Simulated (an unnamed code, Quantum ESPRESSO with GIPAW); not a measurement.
**Solid-state NMR of LiCaAlF6 (Colquiriite) by GIPAW**

The task is to compute NMR shifts of LiCaAlF6 (Colquiriite) site by site and to simulate its spectra.

Program: Quantum ESPRESSO with GIPAW 8.0dev (patched build). Level of theory: DFT, PBEsol, plane-wave PAW (pslibrary 1.0.0 recipes), scalar-relativistic, GIPAW; a patched development version of the program. Results are calculated unless marked as measured.

## (1) Starting point

The structure is trigonal, space group P-31c (No. 163). Conventional cell: a = 4.996 Å, b = 4.996 Å, c = 9.636 Å, α = 90.00°, β = 90.00°, γ = 120.00°. Nearest to Ca lie 6 F at 2.27 Å. Nearest to Al lie 6 F at 1.82 Å. F has 1 Al at 1.82 Å and 1 Li at 2.00 Å and 1 Ca at 2.27 Å nearest. Nearest to Li lie 6 F at 2.00 Å. Farther neighbours and most contacts between anions are not listed.

The cell is an entry of the Crystallography Open Database; it need not be the form that is stable at ambient conditions.

This structure had its atoms relaxed beforehand (DFT, PBEsol, plane-wave PAW (pslibrary 1.0.0 recipes), Quantum ESPRESSO with GIPAW), starting from the database entry, since shieldings follow bond lengths closely.

## (2) Ground state

GIPAW is a response on top of the ground state, so the wavefunctions come first. Their errors pass straight into the induced current, hence the tight threshold. No empty states are asked for: the response is solved without them. The mesh has a spacing of 0.49 Å⁻¹ at most. The PAW files were made with ld1.x from the pslibrary 1.0.0 recipes, with GIPAW reconstruction switched on (the recipe of F slightly mended, as the packaged one fails to give a sound file).

Contents of run_scf.py:

```python
from ase import Atoms
from ase.calculators.espresso import Espresso, EspressoProfile

atoms = Atoms(
    ['Ca', 'Ca', 'Al', 'Al', 'F', 'F', 'F', 'F', 'F', 'F', 'F', 'F', 'F', 'F', 'F', 'F', 'Li', 'Li'],
    cell=[
        [4.99600000, 0.00000000, 0.00000000],
        [-2.49800000, 4.32666292, 0.00000000],
        [0.00000000, 0.00000000, 9.63600000],
    ],
    scaled_positions=[
        [0.00000000, 0.00000000, 0.50000000],
        [-0.00000000, -0.00000000, -0.00000000],
        [0.33333333, 0.66666667, 0.75000000],
        [0.66666667, 0.33333333, 0.25000000],
        [0.62626159, 0.65411738, 0.64281657],
        [0.34588262, 0.97214421, 0.64281657],
        [0.02785579, 0.37373841, 0.64281657],
        [0.34588262, 0.37373841, 0.85718343],
        [0.02785579, 0.65411738, 0.85718343],
        [0.62626159, 0.97214421, 0.85718343],
        [0.37373841, 0.34588262, 0.35718343],
        [0.65411738, 0.02785579, 0.35718343],
        [0.97214421, 0.62626159, 0.35718343],
        [0.65411738, 0.62626159, 0.14281657],
        [0.97214421, 0.34588262, 0.14281657],
        [0.37373841, 0.02785579, 0.14281657],
        [0.66666667, 0.33333333, 0.75000000],
        [0.33333333, 0.66666667, 0.25000000],
    ],
    pbc=True,
)
atoms.calc = Espresso(
    profile=EspressoProfile(command='mpirun -np 4 pw.x -nk 4', pseudo_dir='./'),
    pseudopotentials={
        'Ca': 'Ca.pbesol-spn-kjpaw_psl.1.0.0-gipaw.UPF',
        'Al': 'Al.pbesol-n-kjpaw_psl.1.0.0-gipaw.UPF',
        'F': 'F.pbesol-n-kjpaw_psl.1.0.0-gipaw.UPF',
        'Li': 'Li.pbesol-sl-kjpaw_psl.1.0.0-gipaw.UPF',
    },
    input_data={
        'control': {'calculation': 'scf', 'prefix': 'x', 'outdir': './tmp/'},
        'system': {'ecutwfc': 55, 'ecutrho': 330, 'nbnd': 58},
        'electrons': {'conv_thr': 1.0e-10, 'mixing_beta': 0.7, 'electron_maxstep': 100},
    },
    kpts=(3, 3, 2),
    koffset=(0, 0, 0),
)
print('energy', atoms.get_potential_energy(), 'eV')
```

ASE writes espresso.pwi from it and starts pw.x, whose log goes to espresso.pwo.

Launch:

```bash
$ python run_scf.py
```

The log of the run:

```text
Warning: card &CELL ignored
Warning: card &FCP ignored
Warning: card &RISM ignored

     using ibrav=0 with symmetry is DISCOURAGED, use correct ibrav instead

     bravais-lattice index     =            0
     lattice parameter (alat)  =       9.4411  a.u.
     unit-cell volume          =    1405.6231 (a.u.)^3
     number of atoms/cell      =           18
     number of atomic types    =            4
     number of electrons       =       116.00
     number of Kohn-Sham states=           58
     kinetic-energy cutoff     =      55.0000  Ry
     charge density cutoff     =     330.0000  Ry
     scf convergence threshold =      1.0E-10
     mixing beta               =       0.7000
     number of iterations used =            8  plain     mixing
     Exchange-correlation= SLA-PW-PSX-PSC
                           (   1   4  10   8   0   0   0)
[...]
Ca               10.00    40.07800     Ca( 1.00)
     Al                3.00    26.98154     Al( 1.00)
     F                 7.00    18.99840     F ( 1.00)
     Li                3.00     6.94000     Li( 1.00)

     12 Sym. Ops., with inversion, found ( 6 have fractional translation)
[...]
number of k points=     6
[...]
Dense  grid:   142305 G-vectors     FFT dimensions: (  60,  60, 108)

     Smooth grid:    77485 G-vectors     FFT dimensions: (  45,  45,  90)

     Check: negative core charge=   -0.000003

     Initial potential from superposition of free atoms

     starting charge     115.9768, renormalised to     116.0000
     Starting wfcs are   82 randomized atomic wfcs

     Self-consistent Calculation

     iteration #  1     ecut=    55.00 Ry     beta= 0.70
     Davidson diagonalization with overlap
     ethr =  1.00E-02,  avg # of iterations =  2.0

     total energy              =   -1077.48315171 Ry
     estimated scf accuracy    <       1.87649422 Ry

     iteration #  2     ecut=    55.00 Ry     beta= 0.70
     Davidson diagonalization with overlap
     ethr =  1.62E-03,  avg # of iterations =  3.7

     total energy              =   -1078.21094086 Ry
     estimated scf accuracy    <       1.47663418 Ry

     iteration #  3     ecut=    55.00 Ry     beta= 0.70
     Davidson diagonalization with overlap
     ethr =  1.27E-03,  avg # of iterations =  2.0

     total energy              =   -1078.45770762 Ry
     estimated scf accuracy    <       0.02691447 Ry

[...]
total energy              =   -1078.49711171 Ry
[...]
iteration # 13     ecut=    55.00 Ry     beta= 0.70
     Davidson diagonalization with overlap
     ethr =  2.32E-12,  avg # of iterations =  6.3

     total energy              =   -1078.49711171 Ry
     estimated scf accuracy    <          1.4E-10 Ry

     iteration # 14     ecut=    55.00 Ry     beta= 0.70
     Davidson diagonalization with overlap
     ethr =  1.19E-13,  avg # of iterations =  5.2

     End of self-consistent calculation
     [one-electron energies left out]

!    total energy              =   -1078.49711171 Ry
     total all-electron energy =     -6110.601955 Ry
     estimated scf accuracy    <          4.0E-11 Ry

     The total energy is the sum of the following terms:
     one-electron contribution =    -342.47872382 Ry
     hartree contribution      =     235.55251743 Ry
     xc contribution           =    -150.85785652 Ry
     ewald contribution        =    -508.16716936 Ry
     one-center paw contrib.   =    -312.54587944 Ry

     convergence has been achieved in  14 iterations
[...]
JOB DONE.
```

Wall time 85 s (4 MPI ranks of Arm Neoverse V1, shared host); peak memory 1.3 GiB.

It converged in 14 cycles to an estimated accuracy of 4e-11 Ry, on 6 irreducible k-points.

## (3) GIPAW: job nmr

A uniform field breaks periodicity, so gipaw.x applies it as a wave of small q and takes the limit. It solves for the first-order states, builds the induced current and gets the field at each nucleus by Biot–Savart; the PAW spheres add what the smooth waves miss near the nuclei. pawproj makes the reconstruction use the PAW data sets' own projectors.

Contents of nmr.in:

```
&inputgipaw
  job = 'nmr'
  prefix = 'x'
  tmp_dir = './tmp/'
  restart_mode = 'from_scratch'
  verbosity = 'low'
  q_gipaw = 0.01
  spline_ps = .true.
  conv_threshold = 1.0d-11
  use_nmr_macroscopic_shape = .false.
  pawproj(1) = .true.
  pawproj(2) = .true.
  pawproj(3) = .true.
  pawproj(4) = .true.
/
```

Launch:

```bash
$ mpirun -np 4 gipaw.x -in nmr.in > nmr.out
```

The log of the run:

```text
[banner, memory and clock lines left out]
[a note of our patched build left out]

     Parallelizing q-star over 1 images

     IMPORTANT: XC functional enforced from input :
     Exchange-correlation= PBESOL
                           (   1   4  10   8   0   0   0)
     Any further DFT definition will be discarded
     Please, verify this is what you really want

     Check: negative core charge=   -0.000003
[...]
projs nearly linearly dependent: l=0  n1,n2= 1, 2  s=  0.99168239
[...]
WARNING: some symmetry operations do not permute x, y and z, so the susceptibility and the shape term are
     wrong: all shieldings move alike (in wurtzite BN nosym gave 13 and 6 ppm more at 3 and 6 points an axis).
     Run pw.x with nosym, and raise the mesh until the susceptibility stays

     alpha_pv=     79.8369 eV

     spline_ps is .false., expect some extrapolation errors

     q-space interpolation up to    66.00 Rydberg

     GIPAW job: nmr
     NMR macroscopic correction: no
[...]
Computing the magnetic susceptibility     isolve=0    ethr=  0.1000E-10
     Starting from scratch
     k-point #    1 of     6      pool #  1    cpu time:       2.2
[...]
End of magnetic susceptibility calculation

     f-sum rule (1st term):
           -98.5544          0.0000          0.0000
            -0.0000        -98.5544          0.0000
             0.0000          0.0000        -98.5183

     f-sum rule (2nd term):
            -4.8938          0.0000          0.0000
             0.0000         -4.8938         -0.0000
             0.0000          0.0000         -4.9282

     f-sum rule (should be  -103.4166):
          -103.4482          0.0000          0.0000
            -0.0000       -103.4482         -0.0000
             0.0000          0.0000       -103.4465

[... susceptibilities left out ...]
     Contributions to the NMR chemical shifts: -------------------------------

     Macroscopic shape contribution in ppm:                    0.00
             0.0000          0.0000          0.0000
             0.0000          0.0000          0.0000
             0.0000          0.0000          0.0000

     Core contribution in ppm:

     Atom  1  Ca  pos: (  0.000000  0.000000  0.964371)  core sigma:        1264.01
     Atom  2  Ca  pos: (  0.000000  0.000000  0.000000)  core sigma:        1264.01
     Atom  3  Al  pos: ( -0.000000  0.577350  1.446557)  core sigma:         765.91
     Atom  4  Al  pos: (  0.500000  0.288675  0.482186)  core sigma:         765.91
     Atom  5  F   pos: (  0.299203  0.566482  1.239828)  core sigma:         305.83
     Atom  6  F   pos: ( -0.140189  0.841902  1.239828)  core sigma:         305.83
     Atom  7  F   pos: ( -0.159013  0.323667  1.239828)  core sigma:         305.83
     Atom  8  F   pos: (  0.159013  0.323667  1.653287)  core sigma:         305.83
     Atom  9  F   pos: ( -0.299203  0.566482  1.653287)  core sigma:         305.83
     Atom 10  F   pos: (  0.140189  0.841902  1.653287)  core sigma:         305.83
     Atom 11  F   pos: (  0.200797  0.299543  0.688915)  core sigma:         305.83
     Atom 12  F   pos: (  0.640189  0.024124  0.688915)  core sigma:         305.83
     Atom 13  F   pos: (  0.659013  0.542358  0.688915)  core sigma:         305.83
     Atom 14  F   pos: (  0.340987  0.542358  0.275456)  core sigma:         305.83
     Atom 15  F   pos: (  0.799203  0.299543  0.275456)  core sigma:         305.83
     Atom 16  F   pos: (  0.359811  0.024124  0.275456)  core sigma:         305.83
     Atom 17  Li  pos: (  0.500000  0.288675  1.446557)  core sigma:           0.00
     Atom 18  Li  pos: ( -0.000000  0.577350  0.482186)  core sigma:           0.00

     Bare contribution in ppm:

     Atom  1  Ca  pos: (  0.000000  0.000000  0.964371)  bare sigma:         108.55
[...]
Atom  2  Ca  pos: (  0.000000  0.000000  0.000000)  bare sigma:         108.55
[...]
Atom  3  Al  pos: ( -0.000000  0.577350  1.446557)  bare sigma:         -17.55
[...]
Atom  4  Al  pos: (  0.500000  0.288675  0.482186)  bare sigma:         -17.55
[...]
Atom  5  F   pos: (  0.299203  0.566482  1.239828)  bare sigma:          89.78
[...]
Atom  6  F   pos: ( -0.140189  0.841902  1.239828)  bare sigma:          89.78
[...]
Atom  7  F   pos: ( -0.159013  0.323667  1.239828)  bare sigma:          89.78
[...]
Atom  8  F   pos: (  0.159013  0.323667  1.653287)  bare sigma:          89.78
[...]
Atom  9  F   pos: ( -0.299203  0.566482  1.653287)  bare sigma:          89.78
[...]
Atom 10  F   pos: (  0.140189  0.841902  1.653287)  bare sigma:          89.78
[...]
Atom 11  F   pos: (  0.200797  0.299543  0.688915)  bare sigma:          89.78
[...]
Atom 12  F   pos: (  0.640189  0.024124  0.688915)  bare sigma:          89.78
[...]
Atom 13  F   pos: (  0.659013  0.542358  0.688915)  bare sigma:          89.78
[...]
Atom 14  F   pos: (  0.340987  0.542358  0.275456)  bare sigma:          89.78
[...]
Atom  7  F   pos: ( -0.159013  0.323667  1.239828)  para_oo sigma:          -0.51
[...]
Atom  8  F   pos: (  0.159013  0.323667  1.653287)  para_oo sigma:          -0.51
[...]
Atom  9  F   pos: ( -0.299203  0.566482  1.653287)  para_oo sigma:          -0.51
[...]
Atom 10  F   pos: (  0.140189  0.841902  1.653287)  para_oo sigma:          -0.51
[...]
Atom 11  F   pos: (  0.200797  0.299543  0.688915)  para_oo sigma:          -0.51
[...]
Atom 12  F   pos: (  0.640189  0.024124  0.688915)  para_oo sigma:          -0.51
[...]
Atom 13  F   pos: (  0.659013  0.542358  0.688915)  para_oo sigma:          -0.51
[...]
Atom 14  F   pos: (  0.340987  0.542358  0.275456)  para_oo sigma:          -0.51
[...]
Atom 15  F   pos: (  0.799203  0.299543  0.275456)  para_oo sigma:          -0.51
[...]
Atom 16  F   pos: (  0.359811  0.024124  0.275456)  para_oo sigma:          -0.51
[...]
Atom 17  Li  pos: (  0.500000  0.288675  1.446557)  para_oo sigma:          -0.01
[...]
Atom 18  Li  pos: ( -0.000000  0.577350  0.482186)  para_oo sigma:          -0.01
[...]
Paramagnetic US L_R Q_R contribution in ppm:

     Atom  1  Ca  pos: (  0.000000  0.000000  0.964371)  para_lq sigma:         264.17
[...]
Atom  2  Ca  pos: (  0.000000  0.000000  0.000000)  para_lq sigma:         264.17
[...]
Atom  3  Al  pos: ( -0.000000  0.577350  1.446557)  para_lq sigma:          -8.01
[...]
Atom  4  Al  pos: (  0.500000  0.288675  0.482186)  para_lq sigma:          -8.01
[...]
Atom  5  F   pos: (  0.299203  0.566482  1.239828)  para_lq sigma:        -301.81
[...]
Atom  6  F   pos: ( -0.140189  0.841902  1.239828)  para_lq sigma:        -301.81
[...]
Atom  7  F   pos: ( -0.159013  0.323667  1.239828)  para_lq sigma:        -301.81
[...]
Atom  8  F   pos: (  0.159013  0.323667  1.653287)  para_lq sigma:        -301.81
[...]
Atom  9  F   pos: ( -0.299203  0.566482  1.653287)  para_lq sigma:        -301.81
[...]
Atom 10  F   pos: (  0.140189  0.841902  1.653287)  para_lq sigma:        -301.81
[...]
Atom 11  F   pos: (  0.200797  0.299543  0.688915)  para_lq sigma:        -301.81
[...]
Atom 12  F   pos: (  0.640189  0.024124  0.688915)  para_lq sigma:        -301.81
[...]
Atom 13  F   pos: (  0.659013  0.542358  0.688915)  para_lq sigma:        -301.81
[...]
Atom 14  F   pos: (  0.340987  0.542358  0.275456)  para_lq sigma:        -301.81
[...]
Atom 15  F   pos: (  0.799203  0.299543  0.275456)  para_lq sigma:        -301.81
[...]
Atom 16  F   pos: (  0.359811  0.024124  0.275456)  para_lq sigma:        -301.81
[...]
Atom 17  Li  pos: (  0.500000  0.288675  1.446557)  para_lq sigma:          -0.21
[...]
Atom 18  Li  pos: ( -0.000000  0.577350  0.482186)  para_lq sigma:          -0.21
[...]
Total NMR chemical shifts in ppm: ---------------------------------------
     (adopting the Simpson convention for anisotropy and asymmetry)-----------

     Atom  1  Ca  pos: (  0.000000  0.000000  0.964371)  Total sigma:        1129.99
          1122.9628          2.6546          0.0000
            -2.6546       1122.9628         -0.0000
             0.0000         -0.0000       1144.0477

     Ca      1    anisotropy:     21.08    eta:    0.0000
[...]
Atom  2  Ca  pos: (  0.000000  0.000000  0.000000)  Total sigma:        1129.99
[... its tensor is left out ...]
     Atom  3  Al  pos: ( -0.000000  0.577350  1.446557)  Total sigma:         541.48
           542.4004          0.0000         -0.0000
             0.0000        542.4004          0.0000
            -0.0000          0.0000        539.6249

     Al      3    anisotropy:     -2.78    eta:    0.0000
[...]
Atom  4  Al  pos: (  0.500000  0.288675  0.482186)  Total sigma:         541.48
[... its tensor is left out ...]
     Atom  5  F   pos: (  0.299203  0.566482  1.239828)  Total sigma:         290.06
           288.9490         26.2453        -37.1978
            30.7042        286.4923        -34.1511
           -39.1767        -31.4370        294.7360

     F       5    anisotropy:    100.27    eta:    0.0994
[...]
Atom  6  F   pos: ( -0.140189  0.841902  1.239828)  Total sigma:         290.06
[... its tensor is left out ...]
     Atom  7  F   pos: ( -0.159013  0.323667  1.239828)  Total sigma:         290.06
[... its tensor is left out ...]
     Atom  8  F   pos: (  0.159013  0.323667  1.653287)  Total sigma:         290.06
[... its tensor is left out ...]
     Atom  9  F   pos: ( -0.299203  0.566482  1.653287)  Total sigma:         290.06
[... its tensor is left out ...]
     Atom 10  F   pos: (  0.140189  0.841902  1.653287)  Total sigma:         290.06
[... its tensor is left out ...]
     Atom 11  F   pos: (  0.200797  0.299543  0.688915)  Total sigma:         290.06
[... its tensor is left out ...]
     Atom 12  F   pos: (  0.640189  0.024124  0.688915)  Total sigma:         290.06
[... its tensor is left out ...]
     Atom 13  F   pos: (  0.659013  0.542358  0.688915)  Total sigma:         290.06
[... its tensor is left out ...]
     Atom 14  F   pos: (  0.340987  0.542358  0.275456)  Total sigma:         290.06
[... its tensor is left out ...]
     Atom 15  F   pos: (  0.799203  0.299543  0.275456)  Total sigma:         290.06
[... its tensor is left out ...]
     Atom 16  F   pos: (  0.359811  0.024124  0.275456)  Total sigma:         290.06
[... its tensor is left out ...]
     Atom 17  Li  pos: (  0.500000  0.288675  1.446557)  Total sigma:          81.06
            82.5756          0.0000         -0.0000
             0.0000         82.5756         -0.0000
            -0.0000         -0.0000         78.0196

     Li     17    anisotropy:     -4.56    eta:    0.0000
[...]
Atom 18  Li  pos: ( -0.000000  0.577350  0.482186)  Total sigma:          81.06
[... its tensor is left out ...]
```

Elapsed: 14 min, on 4 MPI ranks; peak memory 0.74 GiB; 54 min of CPU time.

The f-sum rule is met to 0.032 of 103.4 (0.03 %). Converged shieldings require that this miss be small, but a small miss does not prove them. gipaw.x warns that with these symmetry operations the susceptibility and the shape term are unreliable; the other terms are not touched.

From the symmetric part of each tensor, with principal values σ11 ≤ σ22 ≤ σ33: σ_iso is their mean, the span is σ33 − σ11 and the skew 3(σ_iso − σ22)/span. (gipaw.x prints an anisotropy in another convention.)

| site | atom no. | atoms in cell | σ_iso (ppm) | span (ppm) | skew |
| --- | --- | --- | --- | --- | --- |
| Ca | 1 | 2 | 1130 | 21 | 1.00 |
| Al | 3 | 2 | 541.5 | 2.8 | -1.00 |
| F | 5 | 12 | 290.1 | 103.6 | 0.87 |
| Li | 17 | 2 | 81.06 | 4.56 | -1.00 |

The macroscopic shape term is switched off. For a spherical sample the valence susceptibility of this run would add about 7 ppm to every site, a rough estimate, since the susceptibility converges slowly and lacks part of the PAW terms, above all in hexagonal and trigonal cells. Differences within the crystal don't depend on it, but shieldings of different compounds can't be compared to better than a few ppm without it.

An axis of order three or more runs through Ca, Al and Li, so two principal values coincide and the skew is ±1. In this run the largest span is that of F (site symmetry 1), with principal values 253.3, 260.0 and 356.9 ppm.

(Continued in part 2 of 2.)

[Banner, clock, file and message-heading lines were taken out of the pw.x and gipaw.x logs.]

[Logs are printed without paths, hosts, clocks, repeated set-up lines and the standing remarks that a program may print on its own settings, such as how far it seeks lower states.]

[Hosts, paths, dates, database ids (printed as entryN), source tags and the programs' standing remarks are cut or masked in the printed files.]

[Where no reference line passes its bar on scatter, no shift is given, so a measured shift of this compound may stand uncompared.]
